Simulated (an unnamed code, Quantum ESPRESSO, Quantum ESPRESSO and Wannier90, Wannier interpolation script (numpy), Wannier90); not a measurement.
**BaBi3: intrinsic spin Hall effect**

How well does BaBi3 turn a charge current into a spin current?

Program: Quantum ESPRESSO and Wannier90. Level of theory: PBE, plane waves, spinors with spin–orbit coupling; Wannier interpolation. Results are calculated unless marked as measured.

Most raw output is cut from this account.

**1. Set-up**

It takes space group Pm-3m (No. 221, cubic). The conventional cell has a = 5.152 Å, b = 5.152 Å, c = 5.152 Å, α = 90.00°, β = 90.00°, γ = 90.00°. Nearest to Ba lie 12 Bi at 3.64 Å. Nearest to Bi lie 8 Bi at 3.64 Å and 4 Ba at 3.64 Å. Farther neighbours are not listed.

The cell is taken from the Materials Project. The cell comes from a database of computed structures and need not be a phase that has been made.

**2. Self-consistent run**

Without spin–orbit coupling the spin Hall conductivity of a non-magnetic crystal vanishes, so the run uses two-component states. It also sets the energy scale for the windows of the Wannier step.

The input, scf.in:

```
&control
  calculation = 'scf', prefix = 'w', outdir = './tmp', pseudo_dir = './pseudo'
/
&system
  ibrav = 0, nat = 4, ntyp = 2
  ecutwfc = 50
  occupations = 'smearing', smearing = 'fd', degauss = 0.003675
  nbnd = 83
  noncolin = .true., lspinorb = .true.
/
&electrons
  conv_thr = 1e-09, mixing_beta = 0.4, mixing_mode = 'plain', electron_maxstep = 100
/
CELL_PARAMETERS angstrom
 5.15243152 0.00000000 0.00000000
 0.00000000 5.15243152 0.00000000
 0.00000000 0.00000000 5.15243152
ATOMIC_SPECIES
 Ba 1.0 Ba.upf
 Bi 1.0 Bi.upf
ATOMIC_POSITIONS crystal
 Ba 0.00000000 0.00000000 0.00000000
 Bi 0.00000000 0.50000000 0.50000000
 Bi 0.50000000 0.00000000 0.50000000
 Bi 0.50000000 0.50000000 0.00000000
K_POINTS automatic
 4 4 4 0 0 0
```

The run is started by

```bash
OMP_NUM_THREADS=1 mpirun -n 4 pw.x -nk 4 -in scf.in > scf.out
```

Run time: 51 s. Hardware: 4 MPI ranks of Arm Neoverse V1, shared host.

This step gave:

```
Fermi energy : 10.69 eV
```

The run, held to time reversal, converged; its Fermi energy lies at 10.69 eV on this program's zero.

**3. Reference path**

A path that lies mostly off the mesh serves as the test of the interpolation.

The input, bands.in:

```
&control
  calculation = 'bands', prefix = 'w', outdir = './tmp', pseudo_dir = './pseudo', verbosity = 'low'
/
&system
  ibrav = 0, nat = 4, ntyp = 2
  ecutwfc = 50
  occupations = 'smearing', smearing = 'fd', degauss = 0.003675
  nbnd = 83
  noncolin = .true., lspinorb = .true.
/
&electrons
  conv_thr = 1e-09, mixing_beta = 0.4, mixing_mode = 'plain', electron_maxstep = 100, diago_full_acc = .true.
/
CELL_PARAMETERS angstrom
 5.15243152 0.00000000 0.00000000
 0.00000000 5.15243152 0.00000000
 0.00000000 0.00000000 5.15243152
ATOMIC_SPECIES
 Ba 1.0 Ba.upf
 Bi 1.0 Bi.upf
ATOMIC_POSITIONS crystal
 Ba 0.00000000 0.00000000 0.00000000
 Bi 0.00000000 0.50000000 0.50000000
 Bi 0.50000000 0.00000000 0.50000000
 Bi 0.50000000 0.50000000 0.00000000
K_POINTS crystal_b
6
 0.00000000 0.00000000 0.00000000 10
 0.00000000 0.50000000 0.00000000 10
 0.50000000 0.50000000 0.00000000 10
 0.00000000 0.00000000 0.00000000 10
 0.50000000 0.50000000 0.50000000 10
 0.00000000 0.50000000 0.00000000 10
```

The run is started by

```bash
OMP_NUM_THREADS=1 mpirun -n 4 pw.x -nk 4 -in bands.in > bands.out
```

Run time: 3.6 min. Hardware: 4 MPI ranks; 14 min of CPU time.

**4. States on the Wannier mesh**

This interface needs every point of a uniform mesh, without symmetry, and many empty states for the outer window.

The input, nscf.in:

```
&control
  calculation = 'nscf', prefix = 'w', outdir = './tmp', pseudo_dir = './pseudo', verbosity = 'low'
/
&system
  ibrav = 0, nat = 4, ntyp = 2
  ecutwfc = 50
  occupations = 'smearing', smearing = 'fd', degauss = 0.003675
  nbnd = 124
  noncolin = .true., lspinorb = .true.
  nosym = .true., noinv = .true.
/
&electrons
  conv_thr = 1e-09, mixing_beta = 0.4, mixing_mode = 'plain', electron_maxstep = 100, diago_full_acc = .true.
/
CELL_PARAMETERS angstrom
 5.15243152 0.00000000 0.00000000
 0.00000000 5.15243152 0.00000000
 0.00000000 0.00000000 5.15243152
ATOMIC_SPECIES
 Ba 1.0 Ba.upf
 Bi 1.0 Bi.upf
ATOMIC_POSITIONS crystal
 Ba 0.00000000 0.00000000 0.00000000
 Bi 0.00000000 0.50000000 0.50000000
 Bi 0.50000000 0.00000000 0.50000000
 Bi 0.50000000 0.50000000 0.00000000
K_POINTS crystal
27
 0.0000000000 0.0000000000 0.0000000000 0.03703704
 0.0000000000 0.0000000000 0.3333333333 0.03703704
 0.0000000000 0.0000000000 0.6666666667 0.03703704
 ... (the rest of the uniform mesh)
```

The run is started by

```bash
OMP_NUM_THREADS=1 mpirun -n 4 pw.x -nk 4 -in nscf.in > nscf.out
```

The job ended after 3.6 min (4 MPI ranks; 15 min of CPU time).

**5. Overlaps, projections and spin matrices**

Overlaps between neighbouring points give spreads and the position operator; the spin matrices serve the spin current.

The input, pw2wan.in:

```
&inputpp
  outdir = './tmp', prefix = 'w', seedname = 'w'
  write_mmn = .true., write_amn = .true., write_spn = .true., spn_formatted = .true.
/
```

The run is started by

```bash
OMP_NUM_THREADS=1 mpirun -n 4 pw2wannier90.x -in pw2wan.in > pw2wannier90.out
```

Run time: 26 s. Hardware: 4 MPI ranks; 1.8 min of CPU time.

**6. Wannier90**

The subspace is chosen for smoothness across the zone with the frozen states kept; with no localisation steps the functions are the projections of the trial orbitals on that subspace.

The input, w.win:

```
num_wann = 42
num_bands = 86
exclude_bands = 1-38
dis_win_max = 27.69
dis_froz_max = 12.69
dis_num_iter = 40
dis_conv_tol = 1e-7
dis_mix_ratio = 0.8
num_iter = 0
conv_tol = 1e-6
conv_window = 4
num_print_cycles = 50
guiding_centres = true
spinors = true
spn_formatted = true
write_u_matrices = true
begin projections
f=0.000000,0.000000,0.000000:s;p;d
f=0.000000,0.500000,0.500000:s;p
f=0.500000,0.000000,0.500000:s;p
f=0.500000,0.500000,0.000000:s;p
end projections
begin unit_cell_cart
ang
 5.15243152 0.00000000 0.00000000
 0.00000000 5.15243152 0.00000000
 0.00000000 0.00000000 5.15243152
end unit_cell_cart
begin atoms_frac
Ba 0.00000000 0.00000000 0.00000000
Bi 0.00000000 0.50000000 0.50000000
Bi 0.50000000 0.00000000 0.50000000
Bi 0.50000000 0.50000000 0.00000000
end atoms_frac
mp_grid = 3 3 3
begin kpoints
 0.0000000000 0.0000000000 0.0000000000
 0.0000000000 0.0000000000 0.3333333333
 0.0000000000 0.0000000000 0.6666666667
 ... (the rest of the uniform mesh)
end kpoints
```

The run is started by

```bash
OMP_NUM_THREADS=1 mpirun -n 4 wannier90.x w > wannier90.out
```

Wannier90's subspace iteration was stopped at its cap, which is common practice; the check of the interpolation is the first test of the model.

This step gave:

```
gauge-invariant spread : 78.22 Å²
diagonal spread        : 0.05305 Å²
off-diagonal spread    : 46.66 Å²
total spread           : 124.9 Å²
```

**7. Check of the interpolation**

Before any sum the model is held against the path.

The input, w.win:

```
(the same file with)
geninterp = true
```

The run is started by

```bash
OMP_NUM_THREADS=1 postw90.x w > geninterp.out
```

Wannier model against the run's bands. The electronic bands at the labelled points (eV, zero at the Fermi level; # counts the bands kept):

| point | #7 | #8 | #9 | #10 | #11 | #12 | #13 | #14 |
| --- | --- | --- | --- | --- | --- | --- | --- | --- |
| Γ | 0.13 | 0.13 | 0.13 | 0.13 | 1.02 | 1.02 | 1.15 | 1.15 |
| halfway | -0.99 | -0.99 | -0.68 | -0.68 | 0.18 | 0.18 | 0.52 | 0.52 |
| X | -1.84 | -1.84 | -1.43 | -1.43 | -0.11 | -0.11 | -0.11 | -0.11 |
| halfway | -1.59 | -1.59 | -1.14 | -1.14 | -0.41 | -0.41 | 0.53 | 0.53 |
| M | -1.65 | -1.65 | -1.47 | -1.47 | -0.31 | -0.31 | -0.21 | -0.21 |
| halfway | -1.60 | -1.60 | -0.74 | -0.74 | -0.13 | -0.13 | 0.32 | 0.32 |
| Γ | 0.13 | 0.13 | 0.13 | 0.13 | 1.02 | 1.02 | 1.15 | 1.15 |
| halfway | -1.70 | -1.70 | -0.79 | -0.79 | -0.78 | -0.78 | 1.54 | 1.54 |
| R | -2.60 | -2.60 | 1.93 | 1.93 | 2.31 | 2.31 | 2.53 | 2.53 |
| halfway | -1.97 | -1.97 | -0.65 | -0.65 | 0.72 | 0.72 | 1.35 | 1.35 |
| X | -1.84 | -1.84 | -1.43 | -1.43 | -0.11 | -0.11 | -0.11 | -0.11 |

The same for DFT:

| point | #7 | #8 | #9 | #10 | #11 | #12 | #13 | #14 |
| --- | --- | --- | --- | --- | --- | --- | --- | --- |
| Γ | 0.13 | 0.13 | 0.13 | 0.13 | 1.02 | 1.02 | 1.15 | 1.15 |
| X | -1.81 | -1.81 | -1.52 | -1.52 | -0.07 | -0.07 | 0.02 | 0.02 |
| M | -1.59 | -1.59 | -1.39 | -1.39 | -0.17 | -0.17 | -0.16 | -0.16 |
| Γ | 0.13 | 0.13 | 0.13 | 0.13 | 1.02 | 1.02 | 1.15 | 1.15 |
| R | -2.57 | -2.57 | 1.95 | 1.95 | 2.62 | 2.62 | 2.62 | 2.62 |
| X | -1.81 | -1.81 | -1.52 | -1.52 | -0.07 | -0.07 | 0.02 | 0.02 |

This step gave:

```yaml
miss_along_the_path_near_the_fermi_energy_r_m_s: 0.0595 eV
miss_along_the_path_near_the_fermi_energy_largest: 0.1593 eV
```

**8. Berry-phase sums**

The spin Berry curvature peaks sharply where spin–orbit coupling splits states near the Fermi energy, so the sum is repeated on finer meshes, and a temperature smooths the occupation step.

A script takes Wannier90's subspace and gauge as they are, with no iterations of its own, and reads the exact spin matrices. Pairs of states closer than 0.02 eV are damped in the spin and orbital sums (the key broadening serves the optics alone). Meshes are rounded to multiples of the Wannier mesh, and the results are averaged over the point group, which imposes its zeros and equalities. 

The input, berry.in:

```
seed = w
model = wannier90
reduce_mesh = true
fermi_energy = 10.68944
temperature = 300
threads = 4
electrons = 17
meshes = 18 18 18  42 42 42  60 60 60
outer_window = -1.51 27.69
frozen_window = -1.51 12.69
broadening = 0.1
```

The run is started by

```bash
python berry.py berry.in
```

Wall time 24 s (4 threads); peak memory 0.33 GiB; 90 s of CPU time.

The model misses the run's bands near the Fermi energy by more than 50 meV r.m.s. or 400 meV, so its sums are not taken as properties.

Numbers from this step:

```yaml
least_singular_value_of_the_projections: 0.03148
miss_along_the_path_near_the_fermi_energy_r_m_s: 0.0595 eV
miss_along_the_path_near_the_fermi_energy_largest: 0.1593 eV
```

**9. Spin Hall conductivity by postw90**

postw90 gives one component by its own formula, as a check of size and sign.

The input, w.win:

```
(the same file with)
berry = true
berry_task = shc
shc_method = qiao
berry_kmesh = 15 15 15
shc_alpha = 1
shc_beta = 2
shc_gamma = 3
kubo_adpt_smr = false
kubo_smr_fixed_en_width = 0.1
fermi_energy_min = 9.6894
fermi_energy_max = 11.6894
fermi_energy_step = 0.1
```

The run is started by

```bash
OMP_NUM_THREADS=1 mpirun -n 4 postw90.x w > shc.out
```

T = 0 K, mesh [15, 15, 15]. Spin Hall conductivity, z:xy against shift of the Fermi energy, zero at the Fermi energy typed for the model:

| shift of the Fermi energy (eV) | spin Hall conductivity, z:xy ((hbar/e) S/cm) |
| --- | --- |
| -1.000 | 96.4 |
| -0.900 | 131 |
| -0.800 | -0.5 |
| -0.700 | -10.8 |
| -0.600 | -118 |
| -0.500 | 36.8 |
| -0.400 | 25.4 |
| -0.300 | 66.9 |
| -0.200 | 157 |
| -0.100 | 283 |
| 0.000 | 17.9 |
| 0.100 | -21.7 |
| 0.200 | 314 |
| 0.300 | 519 |
| 0.400 | 372 |
| 0.500 | 410 |
| 0.600 | 286 |
| 0.700 | 276 |
| 0.800 | 189 |
| 0.900 | 172 |
| 1.000 | 221 |

The scan is centred on the Fermi energy typed for the model. At zero temperature and on this coarse mesh it is a rough check.

**10. Summary of results**

```
Hall conductivities : none obtained
```

No Hall value is taken from this chain: the model missed its limits, as told above.

[Logs and program files are shortened in this print: banners, set-up blocks, solver, clock and traceback lines can be left out without a mark of their own.]

[Logs are printed without paths, hosts, clocks, repeated set-up lines and the standing remarks that a program may print on its own settings, such as how far it seeks lower states.]

[Hosts, paths, dates, database ids (printed as entryN), source tags and the programs' standing remarks are cut or masked in the printed files.]

[Where a cell is said to come from a database of computed structures, the database is the Materials Project.]

[Lattice constants of own cells that a recipe calls measured were typed without a cited source.]

[This study's Quantum ESPRESSO runs used version 7.5.]
